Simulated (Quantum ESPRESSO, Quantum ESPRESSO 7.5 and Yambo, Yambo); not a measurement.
## BN (P6_3mc): G0W0 with Yambo, start to end

How does a plane-wave GW calculation on BN (P6_3mc) run from the first input to the gap?

Method: PBE and many-body steps on it, plane waves, in Quantum ESPRESSO 7.5 and Yambo 5.3.0.

The database entry behind the starting cell has ideal inner coordinates that were not refined, so it need not match the best structure at ambient conditions.

## (1) The structure

It takes space group P6_3mc (No. 186, hexagonal). Conventional cell: a = 2.536 Å, b = 2.536 Å, c = 4.199 Å, α = 90.00°, β = 90.00°, γ = 120.00°. B has 4 N at 1.56 to 1.57 Å nearest. Nearest to N lie 4 B at 1.56 to 1.57 Å. Farther neighbours and most contacts between anions are not listed.

The cell and positions come from the Crystallography Open Database and are kept as given unless a step says otherwise. This is not the form that BN usually takes at ambient conditions.

## (2) Ground state

This step: Quantum ESPRESSO 7.5; DFT, PBE, plane waves, norm-conserving pseudopotentials.

The ground-state density comes first.

The input, pw.in:

```
&control
  calculation = 'scf'
  prefix = 'x'
  outdir = 'o'
  pseudo_dir = 'pseudo'
/
&system
  ibrav = 0
  nat = 4
  ntyp = 2
  ecutwfc = 72.0
  nbnd = 14
  force_symmorphic = .true.
/
&electrons
  conv_thr = 1e-10
  electron_maxstep = 80
  mixing_beta = 0.5
/
ATOMIC_SPECIES
  B 10.81 B.upf
  N 14.007 N.upf
CELL_PARAMETERS angstrom
  2.5360000000 -0.0000000000 0.0000000000
  -1.2680000000 2.1962404240 0.0000000000
  0.0000000000 0.0000000000 4.1990000000
ATOMIC_POSITIONS crystal
  B 0.6666666667 0.3333333333 0.0000000000
  B 0.3333333333 0.6666666667 0.5000000000
  N 0.6666666667 0.3333333333 0.3750000000
  N 0.3333333333 0.6666666667 0.8750000000
K_POINTS automatic
  9 9 6 0 0 0
```

The run is started by

```sh
> OMP_NUM_THREADS=1 mpirun -n 4 pw.x -nk 4 -in pw.in > pw.out
```

Output:

```text
Program PWSCF v.7.5 starts

     This program is part of the open-source Quantum ESPRESSO suite
     for quantum simulation of materials; please cite
         "P. Giannozzi et al., J. Phys.:Condens. Matter 21 395502 (2009);
         "P. Giannozzi et al., J. Phys.:Condens. Matter 29 465901 (2017);
         "P. Giannozzi et al., J. Chem. Phys. 152 154105 (2020);
     in publications or presentations arising from this work. More details at
     Message from routine setup:
     using ibrav=0 with symmetry is DISCOURAGED, use correct ibrav instead

     G-vector sticks info

     bravais-lattice index     =            0
     lattice parameter (alat)  =       4.7923  a.u.
     unit-cell volume          =     157.8235 (a.u.)^3
     number of atoms/cell      =            4
     number of atomic types    =            2
     number of electrons       =        16.00
     number of Kohn-Sham states=           14
     kinetic-energy cutoff     =      72.0000  Ry
     charge density cutoff     =     288.0000  Ry
     scf convergence threshold =      1.0E-10
     mixing beta               =       0.5000
     number of iterations used =            8  plain     mixing
     Exchange-correlation= PBE
                           (   1   4   3   4   0   0   0)

     celldm(1)=   4.792345  celldm(2)=   0.000000  celldm(3)=   0.000000
     celldm(4)=   0.000000  celldm(5)=   0.000000  celldm(6)=   0.000000

     crystal axes: (cart. coord. in units of alat)
               a(1) = (   1.000000  -0.000000   0.000000 )
               a(2) = (  -0.500000   0.866025   0.000000 )
               a(3) = (   0.000000   0.000000   1.655757 )

     reciprocal axes: (cart. coord. in units 2 pi/alat)
               b(1) = (  1.000000  0.577350 -0.000000 )
               b(2) = (  0.000000  1.154701 -0.000000 )
               b(3) = ( -0.000000 -0.000000  0.603953 )
     Pseudo is Norm-conserving + core correction, Zval =  3.0
     Generated using ONCVPSP code by D. R. Hamann
     Using radial grid of 1534 points,  4 beta functions with:
     Pseudo is Norm-conserving + core correction, Zval =  5.0
     Generated using ONCVPSP code by D. R. Hamann
     Using radial grid of 1058 points,  4 beta functions with:
     B                 3.00    10.81000     B ( 1.00)
     N                 5.00    14.00700     N ( 1.00)

      6 Sym. Ops. (no inversion) found

   Cartesian axes

     site n.     atom                  positions (alat units)
         1        B      tau(   1) = (   0.5000000   0.2886751   0.0000000  )
         2        B      tau(   2) = (  -0.0000000   0.5773503   0.8278785  )
         3        N      tau(   3) = (   0.5000000   0.2886751   0.6209089  )
         4        N      tau(   4) = (  -0.0000000   0.5773503   1.4487875  )

     number of k points=    62
                       cart. coord. in units 2pi/alat
        k(    1) = (   0.0000000   0.0000000   0.0000000), wk =   0.0041152
        k(    2) = (   0.0000000   0.0000000   0.1006589), wk =   0.0082305
        k(    3) = (   0.0000000   0.0000000   0.2013178), wk =   0.0082305
        k(    4) = (   0.0000000   0.0000000  -0.3019767), wk =   0.0041152
        k(    5) = (   0.0000000   0.1283001   0.0000000), wk =   0.0246914
        k(    6) = (   0.0000000   0.1283001   0.1006589), wk =   0.0246914
        k(    7) = (   0.0000000   0.1283001   0.2013178), wk =   0.0246914
        k(    8) = (   0.0000000   0.1283001  -0.3019767), wk =   0.0246914
        k(    9) = (   0.0000000   0.2566001   0.0000000), wk =   0.0246914
        k(   10) = (   0.0000000   0.2566001   0.1006589), wk =   0.0246914
     [... 50 further rows ...]
        k(   61) = (  -0.2222222  -0.5132002   0.1006589), wk =   0.0493827
        k(   62) = (  -0.2222222  -0.5132002   0.2013178), wk =   0.0493827

     Dense  grid:    13033 G-vectors     FFT dimensions: (  25,  25,  45)

     Initial potential from superposition of free atoms

     starting charge      15.9995, renormalised to      16.0000
     Starting wfcs are   16 randomized atomic wfcs

     per-process dynamical memory:    16.5 Mb

     Self-consistent Calculation

     iteration #  1     ecut=    72.00 Ry     beta= 0.50

     total energy              =     -53.52779045 Ry
     estimated scf accuracy    <       0.42866547 Ry

     iteration #  2     ecut=    72.00 Ry     beta= 0.50

     total energy              =     -53.60238984 Ry
     estimated scf accuracy    <       0.03733821 Ry

     iteration #  3     ecut=    72.00 Ry     beta= 0.50

     total energy              =     -53.60432107 Ry
     estimated scf accuracy    <       0.00659257 Ry

     iteration #  4     ecut=    72.00 Ry     beta= 0.50

     total energy              =     -53.60463149 Ry
     estimated scf accuracy    <       0.00027243 Ry

     iteration #  5     ecut=    72.00 Ry     beta= 0.50

     total energy              =     -53.60469743 Ry
     estimated scf accuracy    <       0.00012727 Ry

     iteration #  6     ecut=    72.00 Ry     beta= 0.50

     total energy              =     -53.60472194 Ry
     estimated scf accuracy    <       0.00000004 Ry

     iteration #  7     ecut=    72.00 Ry     beta= 0.50

     total energy              =     -53.60472263 Ry
     estimated scf accuracy    <       0.00000022 Ry

     iteration #  8     ecut=    72.00 Ry     beta= 0.50

     total energy              =     -53.60472260 Ry
     estimated scf accuracy    <       0.00000007 Ry

     iteration #  9     ecut=    72.00 Ry     beta= 0.50

     total energy              =     -53.60472261 Ry
     estimated scf accuracy    <          1.0E-09 Ry

     iteration # 10     ecut=    72.00 Ry     beta= 0.50

     total energy              =     -53.60472262 Ry
     estimated scf accuracy    <          4.3E-10 Ry

     iteration # 11     ecut=    72.00 Ry     beta= 0.50

     total energy              =     -53.60472262 Ry
     estimated scf accuracy    <          1.0E-10 Ry

     iteration # 12     ecut=    72.00 Ry     beta= 0.50

     End of self-consistent calculation

          k = 0.0000 0.0000 0.0000 (  1677 PWs)   bands (ev):

    -9.0277  -4.8278   0.4690   9.3336   9.3336  11.2204  11.4678  11.4678
    19.9725  19.9725  20.1434  21.2273  22.4614  23.5133

          k = 0.0000 0.0000 0.1007 (  1665 PWs)   bands (ev):

    -8.8602  -5.4048   1.3430   9.4518   9.4518  10.3168  11.2908  11.2908
    20.1729  20.1729  20.5246  21.2178  22.6738  23.2029

          k = 0.0000 0.0000 0.2013 (  1636 PWs)   bands (ev):

    -8.3636  -6.5115   3.3187   8.2164   9.7888   9.7888  10.8402  10.8402
    20.7300  20.7300  20.9905  21.1927  22.4404  22.4404

          k = 0.0000 0.0000-0.3020 (  1642 PWs)   bands (ev):

     [... further k-points ...]

     highest occupied, lowest unoccupied level (ev):    11.4678   16.7478

!    total energy              =     -53.60472262 Ry
     estimated scf accuracy    <          7.0E-14 Ry

     The total energy is the sum of the following terms:
     one-electron contribution =       9.51375981 Ry
     hartree contribution      =       7.19525255 Ry
     xc contribution           =     -17.52286539 Ry
     ewald contribution        =     -52.79086958 Ry

     convergence has been achieved in  12 iterations

     XML data file, charge density, pseudopotentials, collected wavefunctions

=------------------------------------------------------------------------------=
   JOB DONE.
=------------------------------------------------------------------------------=
```

Wall time 6.6 s (4 MPI ranks of Arm Neoverse V1, shared host); peak memory 0.21 GiB.

Numbers from this step:

- total energy: -729.3294 eV
- gap: 5.280 eV
- k of the valence top: 0, 0, 0
- k of the conduction bottom: 0.3333, 0.3333, 0
- least direct gap: 8.408 eV

The gap is indirect, with the least direct gap 3.13 eV higher.

## (3) Bands along the symmetry lines

Levels along a band path, at the cheap level, show where the edges lie and whether the meshes to come will hold them.

The input, pw.in:

```
&control
  calculation = 'bands'
  prefix = 'x'
  outdir = 'o'
  pseudo_dir = 'pseudo'
/
&system
  ibrav = 0
  nat = 4
  ntyp = 2
  ecutwfc = 72.0
  nbnd = 14
  force_symmorphic = .true.
/
&electrons
  conv_thr = 1e-9
  electron_maxstep = 80
  diago_full_acc = .true.
  diago_thr_init = 5e-6
/
ATOMIC_SPECIES
  B 10.81 B.upf
  N 14.007 N.upf
CELL_PARAMETERS angstrom
  2.5360000000 -0.0000000000 0.0000000000
  -1.2680000000 2.1962404240 0.0000000000
  0.0000000000 0.0000000000 4.1990000000
ATOMIC_POSITIONS crystal
  B 0.6666666667 0.3333333333 0.0000000000
  B 0.3333333333 0.6666666667 0.5000000000
  N 0.6666666667 0.3333333333 0.3750000000
  N 0.3333333333 0.6666666667 0.8750000000
K_POINTS crystal
  75
  0.00000000 0.00000000 0.00000000 1
  0.06250000 0.00000000 0.00000000 1
  0.12500000 0.00000000 0.00000000 1
  0.18750000 0.00000000 0.00000000 1
  0.25000000 0.00000000 0.00000000 1
  0.31250000 0.00000000 0.00000000 1
  0.37500000 0.00000000 0.00000000 1
  0.43750000 0.00000000 0.00000000 1
  0.50000000 0.00000000 0.00000000 1
  0.47916667 0.04166667 0.00000000 1
  0.45833333 0.08333333 0.00000000 1
  0.43750000 0.12500000 0.00000000 1
  0.41666666 0.16666666 0.00000000 1
  0.39583333 0.20833333 0.00000000 1
  0.37500000 0.25000000 0.00000000 1
  0.35416666 0.29166666 0.00000000 1
  0.33333333 0.33333333 0.00000000 1
  0.29166666 0.29166666 0.00000000 1
  0.25000000 0.25000000 0.00000000 1
  0.20833333 0.20833333 0.00000000 1
  0.16666666 0.16666666 0.00000000 1
  0.12500000 0.12500000 0.00000000 1
  0.08333333 0.08333333 0.00000000 1
  0.04166667 0.04166667 0.00000000 1
  0.00000000 0.00000000 0.00000000 1
  0.00000000 0.00000000 0.06250000 1
  0.00000000 0.00000000 0.12500000 1
  0.00000000 0.00000000 0.18750000 1
  0.00000000 0.00000000 0.25000000 1
  0.00000000 0.00000000 0.31250000 1
  0.00000000 0.00000000 0.37500000 1
  0.00000000 0.00000000 0.43750000 1
  0.00000000 0.00000000 0.50000000 1
  0.06250000 0.00000000 0.50000000 1
  0.12500000 0.00000000 0.50000000 1
  0.18750000 0.00000000 0.50000000 1
  0.25000000 0.00000000 0.50000000 1
  0.31250000 0.00000000 0.50000000 1
  0.37500000 0.00000000 0.50000000 1
  0.43750000 0.00000000 0.50000000 1
  0.50000000 0.00000000 0.50000000 1
  0.47916667 0.04166667 0.50000000 1
  0.45833333 0.08333333 0.50000000 1
  0.43750000 0.12500000 0.50000000 1
  0.41666666 0.16666666 0.50000000 1
  0.39583333 0.20833333 0.50000000 1
  0.37500000 0.25000000 0.50000000 1
  0.35416666 0.29166666 0.50000000 1
  0.33333333 0.33333333 0.50000000 1
  0.29166666 0.29166666 0.50000000 1
  0.25000000 0.25000000 0.50000000 1
  0.20833333 0.20833333 0.50000000 1
  0.16666666 0.16666666 0.50000000 1
  0.12500000 0.12500000 0.50000000 1
  0.08333333 0.08333333 0.50000000 1
  0.04166667 0.04166667 0.50000000 1
  0.00000000 0.00000000 0.50000000 1
  0.50000000 0.00000000 0.50000000 1
  0.50000000 0.00000000 0.43750000 1
  0.50000000 0.00000000 0.37500000 1
  0.50000000 0.00000000 0.31250000 1
  0.50000000 0.00000000 0.25000000 1
  0.50000000 0.00000000 0.18750000 1
  0.50000000 0.00000000 0.12500000 1
  0.50000000 0.00000000 0.06250000 1
  0.50000000 0.00000000 0.00000000 1
  0.33333333 0.33333333 0.50000000 1
  0.33333333 0.33333333 0.43750000 1
  0.33333333 0.33333333 0.37500000 1
  0.33333333 0.33333333 0.31250000 1
  0.33333333 0.33333333 0.25000000 1
  0.33333333 0.33333333 0.18750000 1
  0.33333333 0.33333333 0.12500000 1
  0.33333333 0.33333333 0.06250000 1
  0.33333333 0.33333333 0.00000000 1
```

Output:

```text
[banner, memory and clock lines left out]
Program PWSCF v.7.5 starts

     Atomic positions and unit cell read from directory:
     o/x.save/

     Message from routine setup:
     using ibrav=0 with symmetry is DISCOURAGED, use correct ibrav instead

     G-vector sticks info

     bravais-lattice index     =            0
     lattice parameter (alat)  =       4.7923  a.u.
     unit-cell volume          =     157.8235 (a.u.)^3
     number of atoms/cell      =            4
     number of atomic types    =            2
     number of electrons       =        16.00
     number of Kohn-Sham states=           14
     kinetic-energy cutoff     =      72.0000  Ry
     charge density cutoff     =     288.0000  Ry
     Exchange-correlation= PBE
                           (   1   4   3   4   0   0   0)

     celldm(1)=   4.792345  celldm(2)=   0.000000  celldm(3)=   0.000000
     celldm(4)=   0.000000  celldm(5)=   0.000000  celldm(6)=   0.000000

     crystal axes: (cart. coord. in units of alat)
               a(1) = (   1.000000  -0.000000   0.000000 )
               a(2) = (  -0.500000   0.866025   0.000000 )
               a(3) = (   0.000000   0.000000   1.655757 )

     reciprocal axes: (cart. coord. in units 2 pi/alat)
               b(1) = (  1.000000  0.577350 -0.000000 )
               b(2) = (  0.000000  1.154701 -0.000000 )
               b(3) = ( -0.000000 -0.000000  0.603953 )
     Pseudo is Norm-conserving + core correction, Zval =  3.0
     Generated using ONCVPSP code by D. R. Hamann
     Using radial grid of 1534 points,  4 beta functions with:
     Pseudo is Norm-conserving + core correction, Zval =  5.0
     Generated using ONCVPSP code by D. R. Hamann
     Using radial grid of 1058 points,  4 beta functions with:
     B                 3.00    10.81000     B ( 1.00)
     N                 5.00    14.00700     N ( 1.00)

      6 Sym. Ops. (no inversion) found

   Cartesian axes

     site n.     atom                  positions (alat units)
         1        B      tau(   1) = (   0.5000000   0.2886751   0.0000000  )
         2        B      tau(   2) = (  -0.0000000   0.5773503   0.8278785  )
         3        N      tau(   3) = (   0.5000000   0.2886751   0.6209089  )
         4        N      tau(   4) = (  -0.0000000   0.5773503   1.4487875  )

     number of k points=    75
                       cart. coord. in units 2pi/alat
        k(    1) = (   0.0000000   0.0000000   0.0000000), wk =   0.0266667
        k(    2) = (   0.0625000   0.0360844   0.0000000), wk =   0.0266667
        k(    3) = (   0.1250000   0.0721688   0.0000000), wk =   0.0266667
[...]
[... 63 further rows ...]
        k(   74) = (   0.3333333   0.5773503   0.0377471), wk =   0.0266667
        k(   75) = (   0.3333333   0.5773503   0.0000000), wk =   0.0266667

     Dense  grid:    13033 G-vectors     FFT dimensions: (  25,  25,  45)

     The potential is recalculated from file :
     o/x.save/charge-density

     Starting wfcs are   16 randomized atomic wfcs

     Band Structure Calculation

     End of band structure calculation

          k = 0.0000 0.0000 0.0000 (  1677 PWs)   bands (ev):

    -9.0277  -4.8278   0.4690   9.3336   9.3336  11.2204  11.4678  11.4678
    19.9725  19.9725  20.1434  21.2273  22.4614  23.5133

          k = 0.0625 0.0361 0.0000 (  1651 PWs)   bands (ev):

    -8.9417  -4.7615   0.5543   8.9326   9.1680  11.1215  11.1523  11.3771
    19.8047  20.1498  20.3233  21.5025  22.7652  23.5470

          k = 0.1250 0.0722 0.0000 (  1649 PWs)   bands (ev):

    -8.6855  -4.5674   0.8082   7.8815   8.7396  10.2584  10.8816  11.1151
    19.5282  20.5973  20.6180  22.1999  23.2002  23.9833

[...]
k = 0.3333 0.5774 0.0377 (  1632 PWs)   bands (ev):

    -3.6504  -3.6504   2.1708   4.1089   4.1089   5.8996   6.1697   6.1697
    16.8561  24.7251  24.7251  25.4599  26.0640  26.0640

          k = 0.3333 0.5774 0.0000 (  1608 PWs)   bands (ev):

    -3.6558  -3.6558   2.1457   4.2312   4.2312   5.9598   6.0231   6.0231
    16.7478  25.0578  25.0578  25.5009  26.0598  26.0598

     XML data file, pseudopotentials, collected wavefunctions
```

Elapsed: 2.8 s, on 4 MPI ranks; peak memory 0.18 GiB.

This step gave:

```
gap                        : 5.280 eV
k of the valence top       : 0, 0, 0
k of the conduction bottom : 0.3333, 0.3333, 0
least direct gap           : 8.413 eV
```

The gap is 5.280 eV, as in the run before at this level.

The electronic bands at the labelled points (eV, zero at the top of the highest filled band; v1 is the highest filled band, c1 the lowest empty one):

| point | v4 | v3 | v2 | v1 | c1 | c2 | c3 | c4 |
| --- | --- | --- | --- | --- | --- | --- | --- | --- |
| Γ | -2.13 | -0.25 | 0.00 | 0.00 | 8.50 | 8.50 | 8.68 | 9.76 |
| halfway | -3.84 | -3.77 | -1.61 | -1.16 | 7.44 | 9.48 | 10.25 | 11.16 |
| M | -6.95 | -5.03 | -4.43 | -2.14 | 6.86 | 8.07 | 10.79 | 11.69 |
| halfway | -6.57 | -6.52 | -4.62 | -3.63 | 6.48 | 9.53 | 11.87 | 13.26 |
| K | -7.24 | -5.51 | -5.44 | -5.44 | 5.28 | 13.59 | 13.59 | 14.03 |
| halfway | -5.72 | -3.65 | -2.21 | -1.95 | 8.51 | 9.09 | 10.41 | 11.74 |
| Γ | -2.13 | -0.25 | 0.00 | 0.00 | 8.50 | 8.50 | 8.68 | 9.76 |
| halfway | -1.87 | -1.87 | -0.38 | -0.38 | 8.95 | 8.95 | 9.33 | 9.74 |
| A | -1.18 | -1.18 | -1.18 | -1.18 | 9.68 | 9.68 | 10.07 | 10.07 |
| halfway | -4.11 | -4.11 | -2.69 | -2.69 | 8.05 | 8.05 | 11.45 | 11.45 |
| L | -3.81 | -3.81 | -3.59 | -3.59 | 6.71 | 6.71 | 10.20 | 10.20 |
| halfway | -5.79 | -5.79 | -3.21 | -3.21 | 8.11 | 8.11 | 11.13 | 11.13 |
| H | -7.81 | -7.81 | -3.05 | -3.05 | 9.46 | 9.46 | 10.30 | 10.30 |
| halfway | -4.35 | -4.35 | -3.49 | -3.49 | 8.98 | 8.98 | 10.91 | 10.91 |
| A | -1.18 | -1.18 | -1.18 | -1.18 | 9.68 | 9.68 | 10.07 | 10.07 |
| jump to L | -3.81 | -3.81 | -3.59 | -3.59 | 6.71 | 6.71 | 10.20 | 10.20 |
| halfway | -5.51 | -4.70 | -3.52 | -2.70 | 6.95 | 6.99 | 11.18 | 11.90 |
| M | -6.95 | -5.03 | -4.43 | -2.14 | 6.86 | 8.07 | 10.79 | 11.69 |
| jump to H | -7.81 | -7.81 | -3.05 | -3.05 | 9.46 | 9.46 | 10.30 | 10.30 |
| halfway | -8.26 | -6.33 | -4.07 | -4.07 | 6.86 | 11.06 | 11.06 | 13.24 |
| K | -7.24 | -5.51 | -5.44 | -5.44 | 5.28 | 13.59 | 13.59 | 14.03 |

(Part 1 of 3 ends here.)

[Paths, hosts, dates, memory and timing lines, banners, echoed tables and standing remarks are left out of the program output.]

[Logs are printed without paths, hosts, clocks, repeated set-up lines and the standing remarks that a program may print on its own settings, such as how far it seeks lower states.]

[Runs of the session that timed out or met a known fault of the program may be left out.]

[Hosts, paths, dates, database ids (printed as entryN), source tags and the programs' standing remarks are cut or masked in the printed files.]
